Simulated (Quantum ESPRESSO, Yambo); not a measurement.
# Excitons of PbI2 (P-3m1) on ever denser meshes, part 3 of 4

Wanted: excitons and ε₂ of PbI2 (P-3m1), with cost.

Quantum ESPRESSO 7.5 and Yambo 5.3.0; PBE and many-body steps on it, plane waves. Known limits of the many-body steps: not at the basis limit; no spin-orbit coupling in some runs; coarse k mesh; bindings not settled in the k mesh.

So far. Step 7 (Excitons): The lowest state lies at 1.869 eV, 0.395 eV under the direct gap. Step 8 (Empty states on the mesh, 3×3×4 mesh, 114 bands): On this mesh the gap is 1.436 eV.

## (10) k mesh (3×3×4)

This step: Bethe-Salpeter equation on PBE with a scissors shift with spin-orbit coupling, plane waves, norm-conserving pseudopotentials.

bse5.in

```
optics
bss
bse
em1s
dipoles
rim_cut
RandQpts= 1000000
RandGvec= 1 RL
Chimod= "HARTREE"
BSKmod= "SEX"
BSEmod= "resonant"
BSSmod= "d"
BSENGexx= 20 Ry
BSENGBlk= 4 Ry
% BSEQptR
 1 | 1 |
%
% BSEBands
 49 | 58 |
%
% BEnRange
 0 | 4 | eV
%
% BDmRange
 0.1 | 0.1 | eV
%
BEnSteps= 81
% BLongDir
 1 | 0 | 0 |
%
% BndsRnXs
 29 | 114 |
%
NGsBlkXs= 4 Ry
% LongDrXs
 1 | 1 | 1 |
%
% KfnQP_E
 0.828 | 1.0 | 1.0 |
%
WRbsWF
FFTGvecs= 34 Ry
```

The run is started by

```bash
$ OMP_NUM_THREADS=2 mpirun -n 8 yambo -F bse5.in -J bse5 -C bse5 > bse5.log
```

The log of the run:

```text
 Yambo, version 5.3.0

 [02] CORE Variables Setup
 =========================

  [... cell, symmetries and grids as in the set-up ...]

  [02.05] Energies & Occupations
  ==============================

  [X] === General ===
  [X] Electronic Temperature                        :  0.000000  0.000000 [eV K]
  [X] Bosonic    Temperature                        :  0.000000  0.000000 [eV K]
  [X] Finite Temperature mode                       : no
  [X] El. density                                   :  0.44670E+24 [cm-3]
  [X] Fermi Level                                   :  6.124442 [eV]

  [X] === Gaps and Widths ===
  [X] Conduction Band Min                           :  1.435792 [eV]
  [X] Valence Band Max                              :  0.000000 [eV]
  [X] Filled Bands                                  :   56
  [X] Empty Bands                                   :   57  114
  [X] Direct Gap                                    :  1.435792 [eV]
  [X] Direct Gap localized at k                     :  3
  [X] Indirect Gap                                  :  1.435792 [eV]
  [X] Indirect Gap between kpts                     :  3  3
  [X] Last valence band width                       :  0.786716 [eV]
  [X] 1st conduction band width                     :  2.003242 [eV]

 [03] Transferred momenta grid and indexing
 ==========================================

 [BZ sampling] Q-grid is User defined and/or read from the database

 IBZ Q-points                                      :  10
 BZ  Q-points                                      :   36

 K/Q-points units:
 rlu = crystal or reduced units; cc = cartesian coordinates; iku = interal k-units

 Q [ 1]         [rlu]:  0.000000  0.000000  0.000000
 Q [ 2]         [rlu]:  0.000000  0.000000  0.250000
[...]

 [11] Game Over & Game summary
```

Numbers from this step:

```
transitions in the window                                      : 576
direct gap of the transition levels                            : 2.264 eV
lowest state                                                   : 1.879 eV
first strong exciton (over a fiftieth of the strongest listed) : 1.887 eV
binding of the lowest state below the direct gap               : 0.3853 eV
Coulomb term of one mesh cell                                  : 0.3383 eV
```

The binding is 1.1 times the screened Coulomb term of one mesh cell (0.34 eV), so it is not shown settled.

The lowest state lies at 1.879 eV, 0.385 eV under the direct gap.

## (11) Empty states on the mesh, 6×6×4 mesh, 114 bands

This step: Quantum ESPRESSO 7.5; DFT, PBE with spin-orbit coupling, plane waves, norm-conserving pseudopotentials.

pw.in

```
&control
  calculation = 'nscf'
  prefix = 'x'
  outdir = 'o'
  pseudo_dir = 'pseudo'
/
&system
  ibrav = 0
  nat = 3
  ntyp = 2
  ecutwfc = 76.0
  nbnd = 114
  force_symmorphic = .true.
  noncolin = .true.
  lspinorb = .true.
/
&electrons
  conv_thr = 1e-9
  electron_maxstep = 80
  diago_full_acc = .true.
  diago_thr_init = 5e-6
/
ATOMIC_SPECIES
  Pb 207.2 Pb.upf
  I 126.9 I.upf
CELL_PARAMETERS angstrom
  4.5550000000 0.0000000000 0.0000000000
  -2.2775000000 3.9447457142 0.0000000000
  0.0000000000 0.0000000000 6.9770000000
ATOMIC_POSITIONS crystal
  Pb 0.0000000000 0.0000000000 0.0000000000
  I 0.3333333333 0.6666666667 0.2650000000
  I 0.6666666667 0.3333333333 0.7350000000
K_POINTS automatic
  6 6 4 0 0 0
```

The run is started by

```bash
$ OMP_NUM_THREADS=1 mpirun -n 16 pw.x -nk 4 -in pw.in > pw.out
```

The log of the run:

```text
[banner, memory and clock lines left out]
Program PWSCF v.7.5 starts

     Atomic positions and unit cell read from directory:
     o/x.save/

     Message from routine setup:
     using ibrav=0 with symmetry is DISCOURAGED, use correct ibrav instead

     bravais-lattice index     =            0
     lattice parameter (alat)  =       8.6077  a.u.
     unit-cell volume          =     846.0046 (a.u.)^3
     number of atoms/cell      =            3
     number of atomic types    =            2
     number of electrons       =        56.00
[...]
[... 3 further rows ...]
[...]
27.2602  27.2605

          k = 0.0000 0.0000-0.3264 (  9468 PWs)   bands (ev):

  -132.4509-132.4509 -90.8872 -90.8872 -68.5580 -68.5580 -68.5568 -68.5568
[...]
14.8960  14.8960  16.3194  16.3194  16.3319  16.3319  16.5606  16.5606
     [... 3 further rows ...]
    26.6527  26.6527  26.9455  26.9455  27.0231  27.0231  27.6612  27.6612
    27.7597  27.7603

          k = 0.0000 0.1925 0.0000 (  9437 PWs)   bands (ev):

     [... further k-points ...]

     highest occupied, lowest unoccupied level (ev):     6.1244    7.5602

     XML data file, pseudopotentials, collected wavefunctions
```

Run time: 32 s. Hardware: 16 MPI ranks; peak memory 1.6 GiB.

Numbers from this step:

* gap: 1.436 eV
* k of the valence top: 0, 0, -0.5
* k of the conduction bottom: 0, 0, -0.5
* least direct gap: 1.436 eV
* k points computed: 24
* lowest point of the top converged band, above the valence top: 18.98 eV

On this mesh the gap is 1.436 eV.

## (12) Conversion and set-up

This step: Yambo 5.3.0; conversion and set-up on PBE with spin-orbit coupling, plane waves, norm-conserving pseudopotentials.

The run is started by

```bash
$ (cd o/x.save; p2y > p2y.log; mv SAVE ../..); yambo > setup.log
```

The log of the run:

```text
 Yambo, version 5.3.0

 [02] CORE Variables Setup
 =========================

  [02.01] Unit cells
  ==================

  Cell kind             :  HCP
  Atoms in the cell     :  Pb  I
  number of Pb atoms    :  1
  number of I  atoms    :  2

  List of atomic masses
  Mass of Pb    :  207.2000
  Mass of I     :  126.9000

  List of atomic coordinates    : [cc]
  Pb1       :  0.000000  0.000000  0.000000  order 1
  I1       : -0.43039E-09   4.9697       3.4939      order 2
  I2       :  4.303851  2.484830  9.690695  order 3

[...]
Q [ 1]         [rlu]:  0.000000  0.000000  0.000000
 Q [ 2]         [rlu]:  0.000000  0.000000  0.250000
 Q [ 3]         [rlu]:  0.000000  0.000000 -0.500000
[...]
Q [ 8]         [rlu]:  0.30842E-17  0.33333      0.25000
 Q [ 9]         [rlu]:  0.30842E-17  0.33333     -0.50000
 Q [10]         [rlu]: -0.46263E-17 -0.50000       0.0000
     [... 12 further rows ...]
 Q [23]         [rlu]:  0.30842E-17  0.33333     -0.25000
 Q [24]         [rlu]: -0.166667  0.500000 -0.250000

  [03.01] X indexes
  =================

   [03.01.01] Sigma indexes
   ========================

 [06] Game Over & Game summary
```

## (13) k mesh (6×6×4)

This step: Bethe-Salpeter equation on PBE with a scissors shift with spin-orbit coupling, plane waves, norm-conserving pseudopotentials.

bse7.in, as its differences from bse5.in of step 10:

```diff
@@ -18,3 +18,3 @@
 % BSEBands
- 49 | 58 |
+ 51 | 58 |
 %
```

The run is started by

```bash
$ OMP_NUM_THREADS=2 mpirun -n 8 yambo -F bse7.in -J bse7 -C bse7 > bse7.log
```

The log of the run:

```text
 Yambo, version 5.3.0

 [02] CORE Variables Setup
 =========================

  [... cell, symmetries and grids as in the set-up ...]

  [02.05] Energies & Occupations
  ==============================

  [X] === General ===
  [X] Electronic Temperature                        :  0.000000  0.000000 [eV K]
  [X] Bosonic    Temperature                        :  0.000000  0.000000 [eV K]
  [X] Finite Temperature mode                       : no
  [X] El. density                                   :  0.44670E+24 [cm-3]
  [X] Fermi Level                                   :  6.124442 [eV]

  [X] === Gaps and Widths ===
  [X] Conduction Band Min                           :  1.435792 [eV]
  [X] Valence Band Max                              :  0.000000 [eV]
  [X] Filled Bands                                  :   56
  [X] Empty Bands                                   :   57  114
  [X] Direct Gap                                    :  1.435792 [eV]
  [X] Direct Gap localized at k                     :  3
  [X] Indirect Gap                                  :  1.435792 [eV]
  [X] Indirect Gap between kpts                     :  3  3
  [X] Last valence band width                       :  0.786716 [eV]
  [X] 1st conduction band width                     :  2.003242 [eV]

 [03] Transferred momenta grid and indexing
 ==========================================

 [BZ sampling] Q-grid is User defined and/or read from the database

 IBZ Q-points                                      :  24
 BZ  Q-points                                      :  144

 K/Q-points units:
 rlu = crystal or reduced units; cc = cartesian coordinates; iku = interal k-units

 Q [ 1]         [rlu]:  0.000000  0.000000  0.000000
 Q [ 2]         [rlu]:  0.000000  0.000000  0.250000
[...]
X band range                                     :   29  114
  X e/h energy range                               : -1.000000 -1.000000 [eV]
  X Time ordering                                  : T
  X Hxc Kernel                                     : HARTREE
  X Drude frequency                                :  0.000000  0.000000
  X poles                                          :  100.0000 [o/o]
  RL vectors in the sum                            :  2815
  [r,Vnl] included                                 : yes
  Field direction                                  :  0.577350E-5  0.577350E-5  0.577350E-5
  BZ energy Double Grid                            : no
  BZ energy DbGd points                            : 0
  BZ Q point size factor                           : -1.000000
  X Optical Averaged directions                    : none

 [08] Bethe Salpeter Equation driver
 ===================================

  [08.01] Bethe Salpeter Equation @q1
  ===================================

   [08.01.01] Transition pre-analysis @q1
   ======================================

   [08.01.02] Transition Groups build-up @q1
   =========================================

   [BSK] Transition groups (total):   96
   [BSK] Size (resonant):  1728
   [BSK]         (total):  1728
   [BSK] N. of matrices :  1

   [08.01.03] Loading Dipoles @q1
   ==============================

   [08.01.04] Independent Particles properties @q1
   ===============================================

   ==========================================================

   [BSE] Exchange components :  1279
   [BSE] Correlation components :   123   615

    [08.01.05.01] Screened interaction header I/O
    =============================================

    [08.01.05.02] Main kernel loop
    ==============================

    [08.01.05.03] Wave-Function Phases
    ==================================

    [BSE] WF phases found       :  52.08333 [o/o]

   [08.01.06] BSE solver(s) @q1
   ============================

   [SLK-Digonalization]  Pools        :  2
   [SLK-Digonalization]  BLACS grid   :  2  2

   [08.01.07] Diago Solver @q1
   ===========================

 [11] Game Over & Game summary
```

This step gave:

| Quantity | Value |
| --- | --- |
| transitions in the window | 1728 |
| direct gap of the transition levels | 2.264 eV |
| lowest state | 2.034 eV |
| first strong exciton (over a fiftieth of the strongest listed) | 2.037 eV |
| binding of the lowest state below the direct gap | 0.2300 eV |
| Coulomb term of one mesh cell | 0.2373 eV |

The binding is 0.97 times the screened Coulomb term of one mesh cell (0.24 eV), so it is not shown settled.

The lowest state lies at 2.034 eV, 0.230 eV under the direct gap.

The ε₂ has structure finer than the step of the table below, so its rows give means over 0.2 eV, whole bins alone (the curve runs from 0 to 4 eV). Peaks (eV: height): BSE 2.55: 12.9, 3.10: 12.0, 3.50: 9.83; no electron-hole interaction 3.65: 9.21, 3.90: 10.8.

Field along x; broadening 0.1 eV; transition window only. Limits: finite bands, cutoff and mesh; exciton not shown settled in the k mesh. ε₂ against photon energy; means over each step:

| photon energy (eV) | BSE | no electron-hole interaction |
| --- | --- | --- |
| 0.2 | 0.0729 | 0.0469 |
| 0.4 | 0.0858 | 0.0533 |
| 0.6 | 0.103 | 0.0613 |
| 0.8 | 0.126 | 0.0715 |
| 1.0 | 0.158 | 0.0846 |
| 1.2 | 0.207 | 0.102 |
| 1.4 | 0.289 | 0.127 |
| 1.6 | 0.453 | 0.165 |
| 1.8 | 0.956 | 0.233 |
| 2.0 | 2.93 | 0.404 |
| 2.2 | 3.01 | 1.12 |
| 2.4 | 6.57 | 1.22 |
| 2.6 | 11.0 | 2.02 |
| 2.8 | 6.77 | 4.36 |
| 3.0 | 9.47 | 5.15 |
| 3.2 | 9.47 | 5.25 |
| 3.4 | 8.54 | 8.01 |
| 3.6 | 8.59 | 8.73 |
| 3.8 | 5.45 | 8.70 |

The window of bands is narrower than in the first exciton run, so this row is not like for like with it.

## (14) Empty states on the mesh, 9×9×6 mesh, 114 bands

This step: Quantum ESPRESSO 7.5; DFT, PBE with spin-orbit coupling, plane waves, norm-conserving pseudopotentials.

pw.in: that of step 11 with these lines changed.

```diff
@@ -34,2 +34,2 @@
 K_POINTS automatic
-  6 6 4 0 0 0
+  9 9 6 0 0 0
```

The run is started by

```bash
$ OMP_NUM_THREADS=1 mpirun -n 16 pw.x -nk 4 -in pw.in > pw.out
```

The log of the run:

```text
[banner, memory and clock lines left out]
Program PWSCF v.7.5 starts

     Atomic positions and unit cell read from directory:
     o/x.save/

     Message from routine setup:
     using ibrav=0 with symmetry is DISCOURAGED, use correct ibrav instead

     bravais-lattice index     =            0
     lattice parameter (alat)  =       8.6077  a.u.
     unit-cell volume          =     846.0046 (a.u.)^3
     number of atoms/cell      =            3
     number of atomic types    =            2
     number of electrons       =        56.00
[...]
[... 3 further rows ...]
[...]
26.7625  26.7625

          k = 0.0000 0.0000 0.2176 (  9444 PWs)   bands (ev):

  -132.4509-132.4509 -90.8872 -90.8872 -68.5580 -68.5580 -68.5568 -68.5568
[...]
15.0135  15.0135  15.5984  15.5984  15.6164  15.6164  16.1628  16.1628
     [... 3 further rows ...]
    26.2013  26.2013  26.3588  26.3589  26.3749  26.3749  26.7353  26.7353
    27.4826  27.4827

          k = 0.0000 0.0000-0.3264 (  9468 PWs)   bands (ev):

     [... further k-points ...]

     highest occupied, lowest unoccupied level (ev):     6.1244    7.5602

     XML data file, pseudopotentials, collected wavefunctions
```

It took 84 s on 16 MPI ranks; peak memory 1.6 GiB.

This step gave:

```yaml
gap: 1.436 eV
k_of_the_valence_top: 0, 0, -0.5
k_of_the_conduction_bottom: 0, 0, -0.5
least_direct_gap: 1.436 eV
k_points_computed: 62
lowest_point_of_the_top_converged_band_above_the_valence_top: 18.78 eV
```

On this mesh the gap is 1.436 eV.

## (15) Conversion and set-up

This step: Yambo 5.3.0; conversion and set-up on PBE with spin-orbit coupling, plane waves, norm-conserving pseudopotentials.

The run is started by

```bash
$ (cd o/x.save; p2y > p2y.log; mv SAVE ../..); yambo > setup.log
```

The log of the run:

```text
 Yambo, version 5.3.0

 [02] CORE Variables Setup
 =========================

  [02.01] Unit cells
  ==================

  Cell kind             :  HCP
  Atoms in the cell     :  Pb  I
  number of Pb atoms    :  1
  number of I  atoms    :  2

  List of atomic masses
  Mass of Pb    :  207.2000
  Mass of I     :  126.9000

  List of atomic coordinates    : [cc]
  Pb1       :  0.000000  0.000000  0.000000  order 1
  I1       : -0.43039E-09   4.9697       3.4939      order 2
  I2       :  4.303851  2.484830  9.690695  order 3

[...]
Q [ 1]         [rlu]:  0.000000  0.000000  0.000000
 Q [ 2]         [rlu]:  0.000000  0.000000  0.166667
 Q [ 3]         [rlu]:  0.000000  0.000000  0.333333
[...]
Q [ 8]         [rlu]:  0.10281E-17  0.11111     -0.50000
 Q [ 9]         [rlu]:  0.20561E-17  0.22222       0.0000
 Q [10]         [rlu]:  0.20561E-17  0.22222      0.16667
     [... 38 further rows ...]
 Q [49]         [rlu]:  0.10281E-17  0.11111     -0.16667
 Q [50]         [rlu]:  0.10281E-17  0.11111     -0.33333

 Remaining 12 points informations can be written running with -fatlog

  [03.01] X indexes
  =================

   [03.01.01] Sigma indexes
   ========================

 [06] Game Over & Game summary
```

## (16) k mesh (9×9×6)

This step: Bethe-Salpeter equation on PBE with a scissors shift with spin-orbit coupling, plane waves, norm-conserving pseudopotentials.

bse9.in, as its differences from bse7.in of step 13:

```diff
@@ -18,3 +18,3 @@
 % BSEBands
- 51 | 58 |
+ 53 | 58 |
 %
```

The run is started by

```bash
$ OMP_NUM_THREADS=2 mpirun -n 8 yambo -F bse9.in -J bse9 -C bse9 > bse9.log
```

The log of the run:

```text
 Yambo, version 5.3.0

 [02] CORE Variables Setup
 =========================

  [... cell, symmetries and grids as in the set-up ...]

  [02.05] Energies & Occupations
  ==============================

  [X] === General ===
  [X] Electronic Temperature                        :  0.000000  0.000000 [eV K]
  [X] Bosonic    Temperature                        :  0.000000  0.000000 [eV K]
  [X] Finite Temperature mode                       : no
  [X] El. density                                   :  0.44670E+24 [cm-3]
[...]
==========================================================

   [BSE] Exchange components :  1279
   [BSE] Correlation components :   123   615

    [08.01.05.01] Screened interaction header I/O
    =============================================

    [08.01.05.02] Main kernel loop
    ==============================

    [08.01.05.03] Wave-Function Phases
    ==================================

    [BSE] WF phases found       :  66.08423 [o/o]

   [08.01.06] BSE solver(s) @q1
   ============================

   [SLK-Digonalization]  Pools        :  2
   [SLK-Digonalization]  BLACS grid   :  2  2

   [08.01.07] Diago Solver @q1
   ===========================

 [11] Game Over & Game summary
```

Numbers from this step:

| Property | Result |
| --- | --- |
| transitions in the window | 3888 |
| direct gap of the transition levels | 2.264 eV |
| lowest state | 2.101 eV |
| first strong exciton (over a fiftieth of the strongest listed) | 2.103 eV |
| binding of the lowest state below the direct gap | 0.1626 eV |
| Coulomb term of one mesh cell | 0.1607 eV |

The binding is 1.0 times the screened Coulomb term of one mesh cell (0.16 eV), so it is not shown settled.

The lowest state lies at 2.101 eV, 0.163 eV under the direct gap.

[end of part 3 of 4]

[Paths, hosts, dates, memory and timing lines, banners, echoed tables and standing remarks are left out of the program output.]

[Logs are printed without paths, hosts, clocks, repeated set-up lines and the standing remarks that a program may print on its own settings, such as how far it seeks lower states.]

[Runs of the session that timed out or met a known fault of the program may be left out.]

[Hosts, paths, dates, database ids (printed as entryN), source tags and the programs' standing remarks are cut or masked in the printed files.]
